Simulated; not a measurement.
**EuMg: exchange against strain, a fit and a prediction**

How does one exchange coupling of EuMg follow strain? One row of the series is withheld as a test of the fit.

Method: PBEsol with U = 6 eV on Eu f; plane-wave spin-polarised DFT, collinear, default PAW files, exchange couplings from one run's states.

**1. Starting point**

It takes space group Pm-3m (No. 221, cubic). Conventional cell: a = 4.041 Å, b = 4.041 Å, c = 4.041 Å, α = 90.00°, β = 90.00°, γ = 90.00°. Eu has 8 Mg at 3.50 Å nearest. Nearest to Mg lie 8 Eu at 3.50 Å. Farther neighbours are not listed.

**2. The reference run**

Input file input.yaml:

```yaml
crystal:
  lattice:
    - [4.04133276, 0.0, 0.0]
    - [0.0, 8.08266552, 0.0]
    - [0.0, 4.04133276, 4.04133276]
  atoms:
    - { symbol: Eu, position: [0.5, 0.0, 0.5], spin: 7.1 }
    - { symbol: Eu, position: [0.5, 0.5, 0.5], spin: -7.1 }
    - { symbol: Mg, position: [0.0, 0.0, 0.0] }
    - { symbol: Mg, position: [0.0, 0.5, 0.0] }
magnetization:
  spin_polarized: true
kpoints:
  mp_grid: { grid: [10, 5, 10] }
  band_path:
    path:
      - [0.0, 0.0, 0.0]
      - [0.0, -0.5, 0.0]
      - [0.0, -1.0, -0.5]
      - [0.0, 0.0, 0.0]
      - [-0.5, 0.0, 0.0]
      - [-0.5, -0.5, 0.0]
      - [-0.5, -1.0, -0.5]
    npoints: 11
hamiltonian:
  xc: pbesol
  hubbard:
    sites: [{ species: Eu, l: f, u_eff: 6.0 }]
    projectors: ortho-atomic
scf:
  occupations: { method: fermi_dirac, width: 0.1 }
  lower_state_search: "off"
output:
  write_bands: true
  eigenstates:
    nscf_kmesh: { grid: [10, 5, 10] }
    top_band: c81
    exchange_couplings: { magnetic: [{ species: Eu }] }
checkpoint:
  read: ground.run
```

Launch:

```
> dft run input.yaml --threads 4 --pin off --max-ram 8192MiB --backend cpu --events-out ev --progress --plain --runs-dir out
```

Numbers of over 12 decimals in the logs are rounded to 6 here.

The log of the run:

```text
[...]
k-point 0 ↑: bands = [... 23 lower, 5.2840, 5.2858, 7.4708, 7.7654, 7.7654, 7.9687, 8.2261, 10.2871, ... 10 higher]
  k-point 1 ↑: bands = [... 23 lower, 5.2831, 5.2865, 6.8812, 7.8711, 7.9061, 7.9978, 8.5940, 10.1898, ... 10 higher]
  k-point 2 ↑: bands = [... 23 lower, 5.2888, 5.3018, 6.1697, 7.5948, 8.1826, 8.1829, 9.0327, 9.9670, ... 10 higher]
  k-point 71 ↓: bands = [... 23 lower, 5.3132, 5.4816, 6.4548, 6.6240, 7.4042, 8.0144, 9.1722, 9.2270, ... 10 higher]
Occupation matrices written to <dir>
[key lines of the parts left out:]
SCF converged after 2 iterations
Magnetization: -0.0000 μB (27.0000 up, 27.0000 down)
Free energy (F): -21152.839881 eV
Fermi energy:    7.426878 eV
```

The job ended after 8.2 min (4 threads of Arm Neoverse V1, shared host; peak memory 2.6 GiB).

The state is antiferromagnetic, the couplings are taken by the formula for constrained moments, and E = −Σ J_ij e_i·e_j over ordered pairs of unit vectors. The series follows the Eu–Eu pairs at 7.00 Å that are the strongest in this run. The other runs scale the cell and the atoms with it by 1 + ε, without relaxing, and converge the same order anew.

**3. The series**

| strain ε (%) | J (meV) | mean-field temperature (K) | largest moment (μB) | cheapest rotation on the mesh | gap |
| --- | --- | --- | --- | --- | --- |
| -4 | 1.008 | 133 | 7.03 | negative | none |
| -2 | 0.8758 | 112 | 7.04 | negative | none |
| 0 | 0.7775 | 96.7 | 7.05 | negative | none |
| +2 | ? | ? | ? | ? | ? |
| +4 | 0.6276 | 73.4 | 7.07 | negative | none |

The cheapest rotation is the lowest energy of a small turn of the moments; a negative one marks a state that is not the lowest by its couplings. Wanted: J at strain ε = +2 %.

**4. The fit**

J is a net of several terms, and no law is assured; as a first guess try a power of the distance, |J| ∝ d^(−n), a straight line of ln|J| against ln(1 + ε): ln|J| = a + b ln(1 + ε), with n = −b.

| x = ln(1 + ε) | y = ln\|J\| | x − x̄ | y − ȳ | fit |
| --- | --- | --- | --- | --- |
| -0.04082 | 0.007968 | -0.0354 | 0.219 | -0.002935 |
| -0.02020 | -0.1326 | -0.0148 | 0.0779 | -0.1240 |
| 0 | -0.2517 | 0.00545 | -0.0411 | -0.2425 |
| 0.03922 | -0.4659 | 0.0447 | -0.255 | -0.4727 |

With x̄ = -0.005451 and ȳ = -0.2105, least squares gives b = Σ(x − x̄)(y − ȳ)/Σ(x − x̄)² = -5.869 and a = ȳ − b x̄ = -0.2425. At x = 0.01980 the line gives y = -0.3588, so J = 0.699 meV.

**5. What came out**

```
J predicted by the fit                     : 0.699 meV
J of the withheld run                      : 0.700 meV
mean-field temperature of the withheld run : 84.5 K
largest moment of the withheld run         : 7.06 μB
its cheapest rotation and gap              : negative, none
```

What this shows: The fit predicts 0.699 meV, and the withheld run gave 0.700 meV: a miss of under 1 %. The line holds the rows used within 2 % of J. The mean exponent is n = 5.9; between neighbouring rows it runs from 5.5 to 6.8. In 5 of the 5 runs the program gave no Tyablikov temperature (state not lowest). In every row the state is not the lowest by its own couplings, so another order may lie lower. Where the cheapest rotation is negative the state is not the lowest by its own couplings, or nearly so, and the mean-field temperature can be that of another order; the fit is made on J alone.

**Limits.** Leaving out the upper third of the empty bands moves the rigid couplings by up to 8.6 % in these runs, a measure of how firm the rows are. Computed site moments are counted inside spheres whose size follows the cell. Atoms were strained with the cell and not relaxed. Couplings of f moments are uncertain: rigid ones can be several times the constrained ones, and both can miss. Temperatures are mean-field values for classical spins, which lie above the model's own transition. Against total energies, these couplings put the other orders at 13 meV («antiferro q=(0,0,1/2) +−», self-consistent 15), 14 meV («ferro +», self-consistent 18) and 22 meV («antiferro q=(1/2,1/2,1/2) +−», self-consistent 23) a magnetic atom above «antiferro q=(0,1/2,1/2) +−» (free energies at a smearing of 0.1 eV; pairs out to 9.9 Å, the last 1 Å of which moves the sums by up to 4.5 meV; q in fractions of the reciprocal vectors of the smallest cell). The cell is a computed entry of a database, at its computed volume; whether it is the phase that this substance takes at low temperature was not checked, so the results belong to this structure alone. The program's own search for lower states was off in the run that this rests on. The 4f shell is half filled, so it carries no orbital moment to first order.

[Logs and program files are shortened in this print: banners, set-up blocks, solver, clock and traceback lines can be left out without a mark of their own.]

[Logs are printed without paths, hosts, clocks, repeated set-up lines and the standing remarks that a program may print on its own settings, such as how far it seeks lower states.]

[Hosts, paths, dates, database ids (printed as entryN), source tags and the programs' standing remarks are cut or masked in the printed files.]

[Where a cell is said to come from a database of computed structures, the database is the Materials Project.]
